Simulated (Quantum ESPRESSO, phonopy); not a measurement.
# Al: B_T against temperature, fitted and tested on a withheld row

System: Al, 1 Al in the cell, space group Fm-3m. Cell as run: a = 2.816, b = 2.816, c = 2.816 Å, angles 60.0, 60.0, 60.0°, 1 atoms. From the study “Grüneisen parameters and expansion of Al (Fm-3m)”.

Method: DFT PBE+D3(BJ), scalar-relativistic, plane waves, GBRV ultrasoft pseudopotentials (Quantum ESPRESSO 7.5). Settings shared by all rows: cutoff 40 Ry. The q-mesh is coarse, and the expansion can converge slowly with it.

Phonopy-qha, vinet fit of F(V) at each temperature; no electronic free energy.

The table, with one value held back:

| temperature (K) | B_T (GPa) |
| --- | --- |
| 75 | 83.11 |
| 100 | 82.64 |
| 125 | 82.06 |
| 150 | 81.42 |
| 175 | 80.73 |
| 200 | 80.01 |
| 225 | 79.27 |
| 250 | 78.51 |
| 275 | 77.73 |
| 300 | 76.93 |
| 325 | 76.13 |
| 350 | ? |
| 375 | 74.47 |
| 400 | 73.62 |
| 425 | 72.77 |
| 450 | 71.90 |
| 475 | 71.01 |
| 500 | 70.12 |
| 525 | 69.21 |

**Question.** Fit the rows given and predict the B_T at temperature = 350 K.

**Law.** Once most modes are excited, both the growth of the volume and the vibrations' own part of the curvature go almost in proportion to T, so B_T is close to a straight line. Only rows from 300 K up are used. In symbols, B_T = c0 + c1 τ, τ = T/100 K, with B_T in GPa.

**Fit.** Least squares on 9 rows: the means are 4.19444 for τ and 72.9067 for the value; the sums about the means are Sxx = 4.72222 and Sxy = -16.1992. So c1 = Sxy/Sxx = -3.4304 and c0 = 72.9067 − c1 × 4.19444 = 87.2953.

| temperature (K) | τ | computed | fit | computed − fit |
| --- | --- | --- | --- | --- |
| 300 | 3 | 76.93 | 77.004 | -0.074 |
| 325 | 3.25 | 76.13 | 76.147 | -0.017 |
| 375 | 3.75 | 74.47 | 74.431 | 0.039 |
| 400 | 4 | 73.62 | 73.574 | 0.046 |
| 425 | 4.25 | 72.77 | 72.716 | 0.054 |
| 450 | 4.5 | 71.90 | 71.858 | 0.042 |
| 475 | 4.75 | 71.01 | 71.001 | 0.009 |
| 500 | 5 | 70.12 | 70.143 | -0.023 |
| 525 | 5.25 | 69.21 | 69.286 | -0.076 |

The modulus falls by 3.43 GPa for each 100 K, 4.5 % of its value at 300 K.

**Prediction.** At temperature = 350 K, τ = 3.5, so the law predicts 75.289 GPa. The computed value is 75.30 GPa, 0.011 above the prediction (under 0.1 % of it). The row lies between fitted rows, so this is an interpolation. The miss is smaller than the rms residual of the fit, 0.048.

Measured cost of this study's runs, whether or not they are used above (Quantum ESPRESSO's pw.x, PBE+D3(BJ), Al, cutoff 40 Ry), all on 8 MPI ranks of Intel Xeon Platinum 8488C (Sapphire Rapids), shared host:

| run | atoms | k-mesh | supercell | runs | wall time |
| --- | --- | --- | --- | --- | --- |
| SCF | 1 | 8×8×8 | – | 1 | 1.6 s |
| cell relaxation | 1 | 16×16×16 | – | 1 | 4.3 s |
| SCF | 1 | 16×16×16 | – | 6 | 2 to 2.3 s each |
| SCF | 27 in the unit cell | 5×5×5 | 3×3×3 | 6 | 73 s to 2.2 min each |

[Hosts, paths, dates, database ids (printed as entryN), source tags and the programs' standing remarks are cut or masked in the printed files.]

[A step with changed settings may run another functional than the one named; its input shows which.]

[Pressures of single members of a volume series are the stress at the run's cutoff; with an incomplete basis they can lie off −dE/dV of the same runs, and they are not shown converged.]
